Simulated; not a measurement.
# GdSi2Rh2: Hubbard U from linear response, part 2 of 2

Wanted: U for Gd in GdSi2Rh2 without fitting to experiment.

functionals named at each step; plane waves, collinear spin, no spin–orbit coupling.

So far. Step 4 (PBE, one cell): U on Gd is 5.21 eV. All images of the site are shifted together here, so the value is not converged.

### 5. PBE, q-mesh 2×2×1

Level of this step: PBE with U on Gd f by linear response.

A mesh of wavevectors stands for a supercell in which the shifted site is farther from its images.

Input file input.yaml:

```yaml
crystal:
  lattice:
    - [-2.02712119, 2.02712119, 5.00636848]
    - [2.02712119, -2.02712119, 5.00636848]
    - [4.05424238, 4.05424238, -10.01273696]
  atoms:
    - { symbol: Gd, position: [0.0, 0.0, 0.0], spin: 7.8 }
    - { symbol: Gd, position: [0.0, 0.0, 0.5], spin: -7.8 }
    - { symbol: Si, position: [0.62313372, 0.62313372, 0.0] }
    - { symbol: Si, position: [0.62313372, 0.62313372, 0.5] }
    - { symbol: Si, position: [0.37686628, 0.37686628, 0.0] }
    - { symbol: Si, position: [0.37686628, 0.37686628, 0.5] }
    - { symbol: Rh, position: [0.75, 0.25, 0.25] }
    - { symbol: Rh, position: [0.75, 0.25, 0.75] }
    - { symbol: Rh, position: [0.25, 0.75, 0.25] }
    - { symbol: Rh, position: [0.25, 0.75, 0.75] }
magnetization:
  spin_polarized: true
kpoints:
  mp_grid: { grid: [10, 10, 5] }
hamiltonian:
  xc: pbe
  hubbard:
    sites: [{ species: Gd, l: f, u_eff: linear-response }]
    lr: { qmesh: [2, 2, 1] }
scf:
  occupations: { method: fermi_dirac, width: 0.1 }
output:
  eigenvalues: true
```

Command:

```bash
dft run input.yaml --threads 2 --pin off --max-ram 5120MiB --backend cpu --events-out ev --progress --plain --runs-dir out
```

Numbers of over 12 decimals in the logs are rounded to 6 here.

What it wrote:

```text
basis.fft_grid_basis auto: the FFT boxes are laid along the combinations [[1, 1, 1], [0, 1, 0], [-1, 1, 0]] of the cell's own vectors, 5.734, 5.769 and 5.734 Å long. The dense box has 40×40×40 points. Along the cell's own vectors, as sized, it would have 40×40×80, 2.00 times as many. basis.fft_grid_basis: typed keeps the cell's own vectors: state it where this run's energies or levels are differenced outside the engine with another run's, or held beside a run that keeps those vectors.
Gd: projections on atomic orbitals take those of the free atom [Kr 4d10] 4f7 5s2 5p6 5d1 6s2, of charge +0.00 (hamiltonian.pseudopotentials.projection_atoms); the dataset's partial waves leave at most 2.5e-4 of an orbital's norm unspanned inside its sphere
Si: projections on atomic orbitals take those of the free atom [Ne] 3s2 3p2, of charge +0.00 (hamiltonian.pseudopotentials.projection_atoms); the dataset's partial waves leave at most 6.1e-8 of an orbital's norm unspanned inside its sphere
Rh: projections on atomic orbitals take those of the free atom [Ar 3d10] 4s2 4p6 4d8 5s1, of charge +0.00 (hamiltonian.pseudopotentials.projection_atoms); the dataset's partial waves leave at most 8.9e-6 of an orbital's norm unspanned inside its sphere
Engine: dft, aarch64-unknown-linux-gnu
Pseudopotentials: kind: paw
Pseudopotential: Gd, paw, valence charge 18, recommended cutoff 420 eV (normal), Gd.paw
Pseudopotential: Si, paw, valence charge 4, recommended cutoff 420 eV (normal), Si.paw
Pseudopotential: Rh, paw, valence charge 17, recommended cutoff 420 eV (normal), Rh.paw
Functional definition: PBE
  parameter kappa = 0.804
  parameter beta = 0.066725
  exchange = pbe_x(kappa = kappa, mu = beta*pi^2/3)
  correlation = pbe_c(beta = beta)
[...]
SCF iter  23: F=—  HF=-46830.406179 eV  |F-HF|=—  |Δ(HF+E_count)|=   4.01e-7  Δρ=1.91e-5 (↑1.91e-5 ↓1.91e-5)  dr2=4.61e-7  dr2_m=4.55e-7  M=0.000 μB ∫|m|=14.434 μB  β_m=0.94  ethr=5.00e-9  ⟨swp⟩=4.3  Hψ=17113  notcnv=0
SCF iter  24: F=—  HF=-46830.406179 eV  |F-HF|=—  |Δ(HF+E_count)|=   1.20e-7  Δρ=2.77e-6 (↑2.77e-6 ↓2.77e-6)  dr2=4.11e-8  dr2_m=3.82e-9  M=0.000 μB ∫|m|=14.434 μB  β_m=0.97  ethr=3.84e-10  ⟨swp⟩=3.5  Hψ=16835  notcnv=0
SCF iter  25: F=—  HF=-46830.406179 eV  |F-HF|=—  |Δ(HF+E_count)|=  5.24e-10  Δρ=1.17e-6 (↑1.17e-6 ↓1.17e-6)  dr2=1.18e-8  dr2_m=1.78e-10  M=0.000 μB ∫|m|=14.434 μB  β_m=0.90  ethr=3.43e-11  ⟨swp⟩=3.5  Hψ=16277  notcnv=0
SCF iter  26: F=—  HF=-46830.406179 eV  |F-HF|=—  |Δ(HF+E_count)|=   1.32e-9  Δρ=2.29e-7 (↑2.29e-7 ↓2.29e-7)  dr2=1.57e-10  dr2_m=4.90e-11  M=0.000 μB ∫|m|=14.434 μB  β_m=0.89  ethr=9.84e-12  ⟨swp⟩=4.0  Hψ=15322  notcnv=0
SCF iter  27: F=—  HF=-46830.406179 eV  |F-HF|=—  |Δ(HF+E_count)|=  3.64e-11  Δρ=4.33e-8 (↑4.33e-8 ↓4.33e-8)  dr2=1.60e-11  dr2_m=5.45e-13  M=0.000 μB ∫|m|=14.434 μB  β_m=0.95  ethr=2.21e-12 (applied; sched 1.00e-12)  ⟨swp⟩=3.3  Hψ=14189  notcnv=0
SCF iter  28: F=-46830.406179 eV  HF=-46830.406179 eV  |F-HF|=1.46e-11  |Δ(HF+E_count)|=  2.18e-11  Δρ=2.06e-8 (↑2.06e-8 ↓2.06e-8)  dr2=1.95e-12  dr2_m=1.98e-13  M=0.000 μB ∫|m|=14.434 μB  ethr=2.12e-12 (applied; sched 1.00e-12)  ⟨swp⟩=2.0  Hψ=13869  notcnv=0
SCF 1 converged in 28 iterations: F = -46830.406179 eV  dr2 = 1.95e-12
[...]
LR-U reference ψ shed before the perturbed-orbit SCFs — 0.73 GiB of wavefunction and exchange-operator storage released
NSCF: frozen V_eff on 93 k-points
NSCF: frozen V_eff on 312 k-points
[...]
DFPT response loops at q = (0, -0.5, 0) (fractional): preconditioner auto → Kerker (q_TF=auto, 2.588 Å⁻¹) (partly filled bands, converged f_vac=0.000); β = 1.00, the filter's whole step (`scf.mixing.beta` (0.30) is not read by the response loops under this deck's `scf.mixing.preconditioner`; to damp them name `kerker` or `kerker_dos`, under which they read `scf.mixing.beta`, and type it under 1.00, their step now; both keys bind the ground state too); Broyden in place of MSR1
```

The job ended after 17 min (2 threads of Arm Neoverse V2, shared host; peak memory 4.6 GiB).

The run was stopped unfinished when the time set aside for it ran out, so what it printed is not taken as a result.

### 6. PBE, one cell

This input is changed on purpose, to see how the response run answers a poor choice.

input.yaml, as its differences from that of step 5:

```diff
@@ -19,3 +19,3 @@
 kpoints:
-  mp_grid: { grid: [10, 10, 5] }
+  mp_grid: { grid: [10, 10, 10] }
 hamiltonian:
@@ -24,5 +24,6 @@
     sites: [{ species: Gd, l: f, u_eff: linear-response }]
-    lr: { qmesh: [2, 2, 1] }
+    lr: { d_alpha: 2.0 }
 scf:
   occupations: { method: fermi_dirac, width: 0.1 }
+  max_iter: 100
 output:
```

What it wrote:

```text
basis.fft_grid_basis auto: the FFT boxes are laid along the combinations [[1, 1, 1], [0, 1, 0], [-1, 1, 0]] of the cell's own vectors, 5.734, 5.769 and 5.734 Å long. The dense box has 40×40×40 points. Along the cell's own vectors, as sized, it would have 40×40×80, 2.00 times as many. basis.fft_grid_basis: typed keeps the cell's own vectors: state it where this run's energies or levels are differenced outside the engine with another run's, or held beside a run that keeps those vectors.
Gd: projections on atomic orbitals take those of the free atom [Kr 4d10] 4f7 5s2 5p6 5d1 6s2, of charge +0.00 (hamiltonian.pseudopotentials.projection_atoms); the dataset's partial waves leave at most 2.5e-4 of an orbital's norm unspanned inside its sphere
Si: projections on atomic orbitals take those of the free atom [Ne] 3s2 3p2, of charge +0.00 (hamiltonian.pseudopotentials.projection_atoms); the dataset's partial waves leave at most 6.1e-8 of an orbital's norm unspanned inside its sphere
Rh: projections on atomic orbitals take those of the free atom [Ar 3d10] 4s2 4p6 4d8 5s1, of charge +0.00 (hamiltonian.pseudopotentials.projection_atoms); the dataset's partial waves leave at most 8.9e-6 of an orbital's norm unspanned inside its sphere
Engine: dft, aarch64-unknown-linux-gnu
Pseudopotentials: kind: paw
Pseudopotential: Gd, paw, valence charge 18, recommended cutoff 420 eV (normal), Gd.paw
Pseudopotential: Si, paw, valence charge 4, recommended cutoff 420 eV (normal), Si.paw
Pseudopotential: Rh, paw, valence charge 17, recommended cutoff 420 eV (normal), Rh.paw
Functional definition: PBE
  parameter kappa = 0.804
  parameter beta = 0.066725
[...]
spin=Collinear: Kerker preconditioning applied to the charge; magnetization (m = ρ↑ − ρ↓) channel mixes plain (no charge-response kernel on spin).
[...]
Step cancelled. What follows is not a result of the run: it is the report of the last solve that finished, which converged after 12 SCF iterations.
Magnetization: 0.0917 μB (60.0459 up, 59.9541 down)
Absolute magnetization: 14.5503 μB (∫|ρ↑−ρ↓|, with the PAW one-centre terms)
Spin contamination: 7.0812 ħ² per cell (⟨S²⟩ above its minimum at these occupations)
Per-site moments (μB) at R_I (Å): [(7.079745, 1.287271), (-6.988281, 1.287271), (-0.00072862, 0.986800), (-0.0007593, 0.986800), (-0.00072862, 0.986800), (-0.0007593, 0.986800), (-0.00427722, 0.986800), (-0.00427722, 0.986800), (-0.00427722, 0.986800), (-0.00427722, 0.986800)]
Free energy (F): -46816.294922 eV
Harris-Foulkes:  -46816.294922 eV  (|F-HF|=7.28e-11)
Internal energy: -46816.148255 eV  (E = F + TS)
E sigma→0 (E₀):  -46816.221589 eV
Entropy (-TS):   -0.146668 eV (-14.667 meV/atom)
Fermi energy:    16.123307 eV
--- Per-component energies (eV) ---
  E_band       = -524.622954
  E_kinetic    = 3285.861973
  E_local      = -12972.823095  (includes V_loc(G=0)·N_el)
  E_nonlocal   = 2088.744851
  E_hartree    = 5091.916219
  E_xc         = -1588.148914
  E_vxc        = -1824.846228  (∫ρ·V_xc dr)
  E_paw        = -29295.220904  (= ΣΔE_a)
  E_vpaw       = -1299.442232  (= ΣTr[D̂ρ^β])
  E_aug_tail   = 0.003637  (compensation charges beyond the density's cutoff)
  E_ewald      = -13440.527221
  E_smearing   = -0.146668  (= −TS)
  E_closure    = 14.045200  (closes the sum)
  Σ components = -46816.294922   (vs F -46816.294922, Δ=0.00e0)
  E_U(N_0), held occupations = 0.000000000 eV
End of that report.
Error: SIGTERM received: cancelled by the caller after 12 completed SCF iterations
```

The job ended after 12 min (2 threads; peak memory 4.4 GiB).

The run was stopped unfinished when the time set aside for it ran out, so what it printed is not taken as a result. The fault in the input: a perturbation far outside the linear range.

### 7. All values together

4 further runs (PBE, shifted q-mesh 2×2×1, PBE, one cell, self-consistent, PBE, q-mesh 2×2×1, atomic projectors and PBE, q-mesh 2×2×1, all-electron-atomic projectors) did not converge, ran out of time or were refused, and are not shown.

```tsv
run	k-mesh	state of the response	U(Gd) (eV)	largest moment at that U (μB)	CPU time
PBE	11×11×11	-	0	6.99	5.6 min
PBE, one cell	7×7×7	chosen order	5.21	7.10	8.5 min
```

### 8. What came out

| Property | Result |
| --- | --- |
| U(Gd) | 5.21 eV |

What this shows: Linear response puts U for Gd in GdSi2Rh2 at 5.2 eV (PBE, one cell); no second recipe is at hand, so this account does not test its convergence. On one cell a shifted site acts on its own images, and only a mesh of wavevectors or a supercell can show how far that value is converged. The magnetic states on which the responses were measured: chosen order; 2 starts finished among the 2 run to choose the order.

[Logs and program files are shortened in this print: banners, set-up blocks, solver, clock and traceback lines can be left out without a mark of their own.]

[Logs are printed without paths, hosts, clocks, repeated set-up lines and the standing remarks that a program may print on its own settings, such as how far it seeks lower states.]

[Hosts, paths, dates, database ids (printed as entryN), source tags and the programs' standing remarks are cut or masked in the printed files.]

[Where a cell is said to come from a database of computed structures, the database is the Materials Project.]
